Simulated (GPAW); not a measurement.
F (C2/c), treated twice.

Symmetry: C2/c, No. 15, monoclinic system. The conventional cell has a = 5.113 Å, b = 3.168 Å, c = 6.622 Å, α = 90.00°, β = 94.87°, γ = 90.00°. Nearest to F lie 1 F at 1.41 Å.

```xyz
4
Lattice="2.5563 -1.5840 0.0000 2.5563 1.5840 0.0000 -0.5621 0.0000 6.5977" Properties=species:S:1:pos:R:3 pbc="T T T"
F     3.5269    0.5061    3.9451
F     0.7426    0.5061    5.9514
F     1.0236   -0.5061    2.6526
F     3.8080   -0.5061    0.6463
```

The cell and positions are those that the Materials Project relaxed with its own functionals (PBE, PBE+U or r2SCAN), kept fixed.

The first (GPAW, G0W0 on LDA, PAW, 4×4×2 mesh, 56 bands, screening to 60 eV, Godby-Needs plasmon pole) moved the gap on the mesh from 2.52 eV to 9.28 eV.

**Question.** What gap does the second give (GPAW, one-shot HSE06 on LDA, PAW, 4×4×2 mesh, static)?

5.94 eV, that is −3.35 eV from the first. A hybrid holds a fixed share of exchange, and no screening is computed.

The 4×4×2 mesh is coarse for this cell, which bears on the long-range parts of exchange and screening.

Wall times in the study that this comes from, which may hold more runs than are used here (GPAW, F, 4 atoms, cutoff 600 eV), all on 4 MPI ranks of Arm Neoverse N1, shared host:

| run | level | k-mesh | bands | screening cutoff | frequencies | wall time |
| --- | --- | --- | --- | --- | --- | --- |
| SCF | LDA | 8×8×4 | – | – | – | 42 s |
| states at fixed density | LDA | 4×4×2 | 131 | – | – | 54 s |
| G0W0 | LDA | 4×4×2 | 56 | 60 eV | plasmon pole | 42 s |
| hybrid levels | HSE06 on LDA | 4×4×2 | – | – | – | 3.9 s |

Each time is that of one step. Some steps read the files of earlier runs, which need not all be listed here.

[Paths, hosts, dates, memory and timing lines, banners, echoed tables and standing remarks are left out of the program output.]

[Logs are printed without paths, hosts, clocks, repeated set-up lines and the standing remarks that a program may print on its own settings, such as how far it seeks lower states.]

[Runs of the session that timed out or met a known fault of the program may be left out.]

[Hosts, paths, dates, database ids (printed as entryN), source tags and the programs' standing remarks are cut or masked in the printed files.]
